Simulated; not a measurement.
# Screening in CdIn2S4 (Cadmoindite)

Aim: the electronic dielectric constant of CdIn2S4 (Cadmoindite) by perturbation theory, a sum over states and the RPA step of G0W0.

Calculated with an electronic-structure code; linear response on LDA, plane waves, PAW.

In doubt: the program warns that the response may not be converged on this k-mesh (step 2), which bears on dielectric and field responses.

## 1. Set-up

It takes space group Fd-3m (No. 227, cubic). The conventional cell has a = 10.797 Å, b = 10.797 Å, c = 10.797 Å, α = 90.00°, β = 90.00°, γ = 90.00°. Nearest to Cd lie 4 S at 2.54 Å. In has 6 S at 2.59 Å nearest. S has 1 Cd at 2.54 Å and 3 In at 2.59 Å nearest. Farther neighbours and most contacts between anions are not listed.

Structure file:

```cif
data_structure
_symmetry_space_group_name_H-M 'Fd-3m:1'
_symmetry_Int_Tables_number 227
_cell_length_a 10.7970
_cell_length_b 10.7970
_cell_length_c 10.7970
_cell_angle_alpha 90.000
_cell_angle_beta 90.000
_cell_angle_gamma 90.000
_cell_volume 1258.66
loop_
_atom_site_label
_atom_site_type_symbol
_atom_site_symmetry_multiplicity
_atom_site_Wyckoff_symbol
_atom_site_fract_x
_atom_site_fract_y
_atom_site_fract_z
_atom_site_occupancy
Cd1 Cd 8 b 0.00000 0.00000 0.50000 1
In1 In 16 c 0.12500 0.12500 0.12500 1
S1 S 32 e 0.38600 0.88600 0.38600 1
```

The cell and positions come from the Crystallography Open Database and are kept as given unless a step says otherwise. The default PAW set here is soft_2. Its files were made with PBE.

## 2. Response to a homogeneous field

ε∞ sets how strongly the crystal screens. Perturbation theory gives it with local fields and without a sum over empty bands.

This step: dielectric response by perturbation theory, LDA, plane waves, PAW.

input.yaml

```yaml
crystal:
  lattice:
    - [0.0, 5.3985, 5.3985]
    - [5.3985, 0.0, 5.3985]
    - [5.3985, 5.3985, 0.0]
  atoms:
    - { symbol: Cd, position: [0.0, 0.0, 0.0] }
    - { symbol: Cd, position: [0.25, 0.25, 0.25] }
    - { symbol: In, position: [0.625, 0.625, 0.625] }
    - { symbol: In, position: [0.125, 0.625, 0.625] }
    - { symbol: In, position: [0.625, 0.625, 0.125] }
    - { symbol: In, position: [0.625, 0.125, 0.625] }
    - { symbol: S, position: [0.386, 0.386, 0.386] }
    - { symbol: S, position: [0.408, 0.864, 0.864] }
    - { symbol: S, position: [0.386, 0.386, 0.842] }
    - { symbol: S, position: [0.864, 0.408, 0.864] }
    - { symbol: S, position: [0.842, 0.386, 0.386] }
    - { symbol: S, position: [0.864, 0.864, 0.864] }
    - { symbol: S, position: [0.386, 0.842, 0.386] }
    - { symbol: S, position: [0.864, 0.864, 0.408] }
kpoints:
  mp_grid: { grid: [4, 4, 4] }
hamiltonian:
  xc: lda
scf:
  occupations: { method: fixed }
dielectric: {}
```

On the command line:

```bash
$ dft run input.yaml --threads 3 --pin off --max-ram 92160MiB --backend cuda --events-out ev --progress --plain --runs-dir out --devices 1 --max-vram 13GiB
```

Numbers of over 12 decimals in the logs are rounded to 6 here.

The log of the run:

```text
GPUs: using 1 of 1 available (devices: 1).
Engine: dft, x86_64-unknown-linux-gnu
Pseudopotentials: kind: paw
Pseudopotential: Cd, paw, valence charge 20, recommended cutoff 420 eV (normal), Cd.paw
Pseudopotential: In, paw, valence charge 13, recommended cutoff 420 eV (normal), In.paw
Pseudopotential: S, paw, valence charge 6, recommended cutoff 420 eV (normal), S.paw
Functional definition: SPW92
  exchange = slater_x
  correlation = pw_c
device memory: the entry about to start is reckoned to put 5.0 GiB on a device that reports 48.2 GiB free (of which the cap on the GPU budget leaves the run 13.0 GiB)
GPU FFT provider: cuFFT
GPU libraries: cuBLAS 13.8.2, cuFFT 12.4.0, cuSOLVER 12.3.4
Crystal: 14 atoms, lattice volume = 314.666 Å³
Basis set: ecut = 420 eV, 6183 PW (Γ), exchange–correlation on 120×120×120 points (8 copies of the dense FFT grid, shifted against one another)
Bands: 84, of which v1, the nominal top of the filled ones, is band 70 counted from 1 (69 counted from 0)
Symmetry: 48 space group operations
k-points: 13 of 64 (irreducible under 8 space group operations, time reversal used)
Non-local potential: Cd, projectors of the file, l = 0: 3, l = 1: 2, l = 2: 2, l = 3: 1
Non-local potential: In, projectors of the file, l = 0: 2, l = 1: 2, l = 2: 2, l = 3: 2
Non-local potential: S, projectors of the file, l = 0: 2, l = 1: 2, l = 2: 2
PAW form: soft (Blöchl's): semilocal exchange-correlation on the pseudo side does not see the compensation charge
PAW frozen core: Cd, regenerated for the run's functional, and the local potential with it (the file was generated under x = pbe(κ = 0.804, μ = 0.219515), c = pbe(β = 0.066725))
PAW frozen core: In, regenerated for the run's functional, and the local potential with it (the file was generated under x = pbe(κ = 0.804, μ = 0.219515), c = pbe(β = 0.066725))
PAW frozen core: S, regenerated for the run's functional, and the local potential with it (the file was generated under x = pbe(κ = 0.804, μ = 0.219515), c = pbe(β = 0.066725))
PAW one-centre angular grid: Cd, 590 points (default); XC on 64 Gauss nodes
PAW one-centre angular grid: In, 590 points (default); XC on 64 Gauss nodes
PAW one-centre angular grid: S, 110 points (default); XC on 64 Gauss nodes
Initial density: superposition of atomic densities (neutral atoms: chi_scale 0, normalization atom), corrected by the library's trained network
Initial wavefunctions: pseudopotential atomic-orbital guess
GPU buffer pool allocated for 216000 grid points (all kernels)
GPU transforms: local potential and band sums: pruned to the plane-wave sphere, on 54×54×54
Functional: x = slater, c = lda
SCF iter   1: F=—  HF=-45029.430497 eV  |F-HF|=—  |Δ(HF+E_count)|=         —  Δρ=8.82e-3  dr2=2.13e-1  ethr=1.77e-3  ⟨swp⟩=5.0  Hψ=3382  notcnv=0  defer=136
preconditioner: auto → Resta (q_TF=auto, 2.384 Å⁻¹)  ε∞=4.4  [insulator: Δε(μ)=1.068 eV  Ē_g=12.586 eV  n_scr=64 (ndim 8)  ℏωp=23.3 eV  f_vac=0.046  ε∞_Penn≈4.4]
SCF iter   2: F=—  HF=-45029.371379 eV  |F-HF|=—  |Δ(HF+E_count)|=   5.91e-2  Δρ=3.87e-3  dr2=4.10e-2  ethr=1.52e-4  ⟨swp⟩=3.0  Hψ=2123  notcnv=0  defer=151
SCF iter   3: F=—  HF=-45029.358929 eV  |F-HF|=—  |Δ(HF+E_count)|=   1.25e-2  Δρ=8.16e-4  dr2=1.56e-3  ethr=2.93e-5  ⟨swp⟩=2.3  Hψ=1479  notcnv=0  defer=152
SCF iter   4: F=—  HF=-45029.359119 eV  |F-HF|=—  |Δ(HF+E_count)|=   1.90e-4  Δρ=2.42e-4  dr2=1.84e-4  ethr=1.12e-6  ⟨swp⟩=2.0  Hψ=1561  notcnv=0  defer=152
SCF iter   5: F=—  HF=-45029.358085 eV  |F-HF|=—  |Δ(HF+E_count)|=   1.03e-3  Δρ=5.15e-5  dr2=1.21e-5  ethr=1.32e-7  ⟨swp⟩=2.0  Hψ=1803  notcnv=0  defer=106
SCF iter   6: F=—  HF=-45029.359772 eV  |F-HF|=—  |Δ(HF+E_count)|=   1.69e-3  Δρ=1.24e-5  dr2=7.27e-7  ethr=8.62e-9  ⟨swp⟩=2.1  Hψ=1279  notcnv=0  defer=105
SCF iter   7: F=—  HF=-45029.359772 eV  |F-HF|=—  |Δ(HF+E_count)|=   1.97e-7  Δρ=4.54e-6  dr2=8.61e-8  ethr=5.19e-10  ⟨swp⟩=2.0  Hψ=1793  notcnv=0  defer=105
SCF iter   8: F=—  HF=-45029.359772 eV  |F-HF|=—  |Δ(HF+E_count)|=   2.00e-8  Δρ=1.03e-6  dr2=3.41e-9  ethr=6.15e-11  ⟨swp⟩=2.0  Hψ=1793  notcnv=0  defer=105
SCF iter   9: F=—  HF=-45029.359772 eV  |F-HF|=—  |Δ(HF+E_count)|=   3.35e-9  Δρ=1.99e-7  dr2=1.64e-10  ethr=2.43e-12  ⟨swp⟩=2.3  Hψ=1497  notcnv=0  defer=105
SCF iter  10: F=-45029.359772 eV  HF=-45029.359772 eV  |F-HF|=2.18e-11  |Δ(HF+E_count)|=  1.82e-10  Δρ=4.05e-8  dr2=4.56e-12  ethr=1.00e-12  ⟨swp⟩=12.3  Hψ=4283  notcnv=0
SCF 1 converged in 10 iterations: F = -45029.359772 eV  dr2 = 4.56e-12
  greatest PAW one-centre occupation: 1.000 electrons in one spin orbital (limit 2), on the Cd atom at site 1 (counted from 0), in its partial waves of l = 0
the response reads at least the filled bands of the reference SCF and the lowest empty band at each k-point, and that SCF's band table does not vouch for those bands. The notice of the band table in this run's record says why
device memory: the entry about to start is reckoned to put 1.4 GiB on a device that reports 47.1 GiB free (of which the cap on the GPU budget leaves the run 12.9 GiB)
NSCF: frozen V_eff on 1 k-points
device memory: the entry about to start is reckoned to put 0.1 GiB (of the 0.2 GiB reckoned in all, the device holds 0.1 GiB already) on a device that reports 43.7 GiB free (of which the cap on the GPU budget leaves the run 12.9 GiB)
device memory: the entry about to start is reckoned to put 4.0 GiB (of the 4.1 GiB reckoned in all, the device holds 0.1 GiB already) on a device that reports 43.4 GiB free (of which the cap on the GPU budget leaves the run 12.9 GiB)
DFPT response loops at Γ: preconditioner auto → Resta (q_TF=auto, 2.384 Å⁻¹)  ε∞=7.2 (no band partly filled); β = 1.00, the filter's whole step (`scf.mixing.beta` (0.50) is not read by the response loops at its default; to damp them type it under 1.00, their step now; it binds the ground state too); Broyden in place of MSR1
── the response to a field inside a basis, on 8×8×8 k-points: an SCF that follows is theirs, and a resumed run solves both again ──
device memory: the entry about to start is reckoned to put 1.5 GiB on a device that reports 34.7 GiB free (of which the cap on the GPU budget leaves the run 12.9 GiB)
GPU FFT provider: cuFFT
GPU libraries: cuBLAS 13.8.2, cuFFT 12.4.0, cuSOLVER 12.3.4
Bands: 71, of which v1, the nominal top of the filled ones, is band 70 counted from 1 (69 counted from 0)
k-points: 60 of 512 (irreducible under 12 space group operations)
Initial density: handed on by an earlier stage of this run
Initial wavefunctions: pseudopotential atomic-orbital guess (no wavefunctions were taken with the density)
GPU buffer pool allocated for 216000 grid points (all kernels)
GPU transforms: band sums: pruned to the plane-wave sphere, on 54×54×54
Eigensolver: Dense (60 Hₖ)
SCF iter   1: F=—  HF=-45028.185902 eV  |F-HF|=—  |Δ(HF+E_count)|=         —  Δρ=6.11e-4  dr2=4.60e-4  ethr=1.00e-1
preconditioner: auto → Resta (q_TF=auto, 2.384 Å⁻¹)  ε∞=5.7  [insulator: Δε(μ)=1.263 eV  Ē_g=10.798 eV  n_scr=64 (ndim 8)  ℏωp=23.3 eV  f_vac=0.035  ε∞_Penn≈5.7]
SCF iter   2: F=—  HF=-45028.185871 eV  |F-HF|=—  |Δ(HF+E_count)|=   3.06e-5  Δρ=3.34e-4  dr2=1.81e-4  ethr=3.29e-7
SCF iter   3: F=—  HF=-45028.185853 eV  |F-HF|=—  |Δ(HF+E_count)|=   1.79e-5  Δρ=6.01e-5  dr2=1.10e-5  ethr=1.29e-7
SCF iter   4: F=—  HF=-45028.185852 eV  |F-HF|=—  |Δ(HF+E_count)|=   1.43e-6  Δρ=1.65e-5  dr2=1.31e-6  ethr=7.87e-9
SCF iter   5: F=—  HF=-45028.185852 eV  |F-HF|=—  |Δ(HF+E_count)|=   1.73e-7  Δρ=5.28e-6  dr2=1.28e-7  ethr=9.38e-10
SCF iter   6: F=-45028.185852 eV  HF=-45028.185852 eV  |F-HF|=1.42e-9  |Δ(HF+E_count)|=   2.35e-8  Δρ=1.15e-6  dr2=5.09e-9  ethr=9.13e-11
SCF 1 converged in 6 iterations: F = -45028.185852 eV  dr2 = 5.09e-9
  greatest PAW one-centre occupation: 1.000 electrons in one spin orbital (limit 2), on the Cd atom at site 0 (counted from 0), in its partial waves of l = 0
device memory: the entry about to start is reckoned to put 0.1 GiB (of the 0.7 GiB reckoned in all, the device holds 0.6 GiB already) on a device that reports 32.4 GiB free (of which the cap on the GPU budget leaves the run 12.3 GiB)
device memory: the entry about to start is reckoned to put 7.7 GiB (of the 7.8 GiB reckoned in all, the device holds 0.1 GiB already) on a device that reports 29.3 GiB free (of which the cap on the GPU budget leaves the run 12.5 GiB)
DFPT response loops at Γ: preconditioner auto → Resta (q_TF=auto, 2.384 Å⁻¹)  ε∞=6.9 (no band partly filled); β = 1.00, the filter's whole step (`scf.mixing.beta` (0.50) is not read by the response loops at its default; to damp them type it under 1.00, their step now; it binds the ground state too); Broyden in place of MSR1
WARN: field response: inside a basis, on 8×8×8 points, no mesh in reach settles it: take ε∞, Z* and everything formed from them with what they may err, as stated (eps_inf_uncertainty, zstar_uncertainty_e), and compare with field_mesh: kpoints on a denser kpoints.mp_grid
SCF converged after 10 iterations
Free energy (F): -45029.359772 eV
Harris-Foulkes:  -45029.359772 eV  (|F-HF|=2.18e-11)
Internal energy: -45029.359772 eV  (E = F + TS)
E sigma→0 (E₀):  -45029.359772 eV
Fermi energy:    6.782791 eV
--- Per-component energies (eV) ---
  E_band       = -1185.920033
  E_kinetic    = 2850.911839
  E_local      = -13927.407005  (includes V_loc(G=0)·N_el)
  E_nonlocal   = 1807.190426
  E_hartree    = 5995.691233
  E_xc         = -1972.765589
  E_vxc        = -1546.870300  (∫ρ·V_xc dr)
  E_paw        = -28520.984209  (= ΣΔE_a)
  E_vpaw       = -2361.127660  (= ΣTr[D̂ρ^β])
  E_aug_tail   = 0.000139  (compensation charges beyond the density's cutoff)
  E_ewald      = -11265.893468
  E_core_change = 3.896863  (= ΣΔE_core)
  E_smearing   = -0.000000  (= −TS)
  E_closure    = -0.000000  (closes the sum)
  Σ components = -45029.359772   (vs F -45029.359772, Δ=0.00e0)
--- Band table (eV; the first three rows and the last of 13) ---
  k-point 0: bands = [... 66 lower, 6.5629, 6.6908, 6.6908, 6.6908, 7.9327, 8.7113, 8.7113, 8.7113, ... 10 higher]
  k-point 1: bands = [... 66 lower, 6.4439, 6.5295, 6.7039, 6.7039, 8.9592, 9.1995, 9.1995, 9.2127, ... 10 higher]
  k-point 2: bands = [... 66 lower, 6.4327, 6.4327, 6.7356, 6.7356, 9.6941, 9.8366, 9.8366, 9.8595, ... 10 higher]
  k-point 12: bands = [... 66 lower, 6.0366, 6.0366, 6.5600, 6.5600, 10.2327, 10.2327, 10.3823, 10.3823, ... 10 higher]
--- Dielectric response (ions clamped): 3 representative field directions + reference, inside a basis on a mesh of 512 k-points (Σ response iterations 15) ---
  ε∞ (high-frequency dielectric tensor):
        7.514180    -0.000000    -0.000000
       -0.000000     7.514180     0.000000
       -0.000000     0.000000     7.514180
  Born effective charges Z* (e; rows j = field, columns β = displacement):
    site 0:
         2.49796   -0.00000   -0.00000
        -0.00000    2.49796    0.00000
        -0.00000    0.00000    2.49796
    site 1:
         2.49796   -0.00000    0.00000
         0.00000    2.49796    0.00000
        -0.00000    0.00000    2.49796
    site 2:
         3.39311    0.45577    0.45577
         0.45577    3.39311    0.45577
         0.45577    0.45577    3.39311
    site 3:
         3.39311   -0.45577   -0.45577
        -0.45577    3.39311    0.45577
        -0.45577    0.45577    3.39311
    site 4:
         3.39311    0.45577   -0.45577
         0.45577    3.39311   -0.45577
        -0.45577   -0.45577    3.39311
    site 5:
         3.39311   -0.45577    0.45577
        -0.45577    3.39311   -0.45577
         0.45577   -0.45577    3.39311
    site 6:
        -2.32105   -0.22873   -0.22873
        -0.22873   -2.32105   -0.22873
        -0.22873   -0.22873   -2.32105
    site 7:
        -2.32105    0.22873    0.22873
         0.22873   -2.32105   -0.22873
         0.22873   -0.22873   -2.32105
    site 8:
        -2.32105   -0.22873    0.22873
        -0.22873   -2.32105    0.22873
         0.22873    0.22873   -2.32105
    site 9:
        -2.32105    0.22873   -0.22873
         0.22873   -2.32105    0.22873
        -0.22873    0.22873   -2.32105
    site 10:
        -2.32105    0.22873    0.22873
         0.22873   -2.32105   -0.22873
         0.22873   -0.22873   -2.32105
    site 11:
        -2.32105   -0.22873   -0.22873
        -0.22873   -2.32105   -0.22873
        -0.22873   -0.22873   -2.32105
    site 12:
        -2.32105    0.22873   -0.22873
         0.22873   -2.32105    0.22873
        -0.22873    0.22873   -2.32105
    site 13:
        -2.32105   -0.22873    0.22873
        -0.22873   -2.32105    0.22873
         0.22873    0.22873   -2.32105
  Z* charge neutrality: 1.015e-1 e pre-enforcement
  solved inside a basis spanned on kpoints, on 8×8×8 k-points, which do not settle them: ε∞ is read to err by 5.9e-2, Z* by 1.3e-1 e (field_mesh: kpoints solves on kpoints); Z* is corrected for what the basis lacks
```

Elapsed: 71 s, on 1 × NVIDIA H100 80GB HBM3 (shared by 6 runs) with 3 threads of AMD EPYC 7R13 (Zen 3), shared host; peak memory 5.8 GiB.

Numbers from this step:

- stated error of ε∞: 0.059

One over ε∞ averages 0.13, under the quarter of exact exchange in PBE0, which by this rule of thumb may open the gap too far.

High-frequency dielectric tensor:

```
7.51 0.00 0.00
0.00 7.51 0.00
0.00 0.00 7.51
```

Born effective charge (e), principal values of the symmetric part by kind of site:

| atom | atoms with these values | low | middle | high | mean |
| --- | --- | --- | --- | --- | --- |
| Cd1 | 2 | 2.50 | 2.50 | 2.50 | 2.50 |
| In3 | 4 | 2.94 | 2.94 | 4.30 | 3.39 |
| S7 | 8 | -2.78 | -2.09 | -2.09 | -2.32 |

In full for In3:

```
3.39 0.46 0.46
0.46 3.39 0.46
0.46 0.46 3.39
```

## 3. Independent-particle spectrum

The independent-particle spectrum shows where the oscillator strength lies, before excitons and local fields.

This step: independent-particle optics on LDA, plane waves, PAW.

input.yaml, as its differences from that of step 2:

```diff
@@ -26,2 +26,4 @@
   occupations: { method: fixed }
-dielectric: {}
+  n_extra_bands: 215
+output:
+  optics: { e_range: [0, 25], de: 0.1, sigma: 0.2 }
```

The log of the run:

```text
[...]
GPUs: using 1 of 1 available (devices: 1).
[...]
GPU FFT provider: cuFFT
GPU libraries: cuBLAS 13.8.2, cuFFT 12.4.0, cuSOLVER 12.3.4
Crystal: 14 atoms, lattice volume = 314.666 Å³
Basis set: ecut = 420 eV, 6183 PW (Γ)
Bands: 285, of which v1, the nominal top of the filled ones, is band 70 counted from 1 (69 counted from 0)
Symmetry: 48 space group operations
[...]
k-points: 8 of 64
[...]
GPU buffer pool allocated for 157464 grid points (all kernels)
[...]
SCF iter   1: F=—  HF=-45029.433650 eV  |F-HF|=—  |Δ(HF+E_count)|=         —  Δρ=8.90e-3  dr2=2.16e-1  ethr=1.77e-3  ⟨swp⟩=4.1  Hψ=7672  notcnv=0  defer=1667
[...]
SCF iter  10: F=-45029.359762 eV  HF=-45029.359762 eV  |F-HF|=0.00e0  |Δ(HF+E_count)|=  5.82e-11  Δρ=1.79e-8  dr2=1.10e-12  ethr=1.00e-12  ⟨swp⟩=13.2  Hψ=19328  notcnv=0
SCF 1 converged in 10 iterations: F = -45029.359762 eV  dr2 = 1.10e-12
[...]
Optics k sum: 0 of 8 k-points
Optics k sum: 1 of 8 k-points
[...]
Optics k sum: 8 of 8 k-points
[...]
SCF converged after 10 iterations
Free energy (F): -45029.359762 eV
[...]
Internal energy: -45029.359762 eV  (E = F + TS)
E sigma→0 (E₀):  -45029.359762 eV
Fermi energy:    6.782792 eV
[...]
--- Band table (eV; the first three rows and the last of 8) ---
  k-point 0: bands = [... 66 lower, 6.5629, 6.6908, 6.6908, 6.6908, 7.9327, 8.7113, 8.7113, 8.7113, ... 211 higher]
  k-point 1: bands = [... 66 lower, 6.4439, 6.5295, 6.7039, 6.7039, 8.9592, 9.1995, 9.1995, 9.2127, ... 211 higher]
  k-point 2: bands = [... 66 lower, 6.4327, 6.4327, 6.7356, 6.7356, 9.6941, 9.8366, 9.8366, 9.8595, ... 211 higher]
  k-point 7: bands = [... 66 lower, 6.0366, 6.0366, 6.5600, 6.5600, 10.2327, 10.2327, 10.3823, 10.3823, ... 211 higher]
```

The job ended after 40 s (1 × NVIDIA H100 80GB HBM3 (shared by 6 runs) with 3 threads; peak memory 2.6 GiB; 41 s of CPU time).

Numbers from this step:

| Item | Value |
| --- | --- |
| ε∞ without local fields (xx, yy, zz) | 8.106, 8.106, 8.106 |
| electrons in the f-sum (xx, yy, zz) | 105.3, 105.3, 105.3 |
| bands in the explicit sum (the static value is completed to all bands) | 285 |

The sum gives ε∞ = 8.11 without local fields.

(Part 1 of 2 ends here.)

[Paths, hosts, dates, memory and timing lines, banners, echoed tables and standing remarks are left out of the program output.]

[Logs are printed without paths, hosts, clocks, repeated set-up lines and the standing remarks that a program may print on its own settings, such as how far it seeks lower states.]

[Runs of the session that timed out or met a known fault of the program may be left out.]

[Cells called generated may have been cut or substituted from an entry of the Crystallography Open Database or the Materials Project.]

[Hosts, paths, dates, database ids (printed as entryN), source tags and the programs' standing remarks are cut or masked in the printed files.]
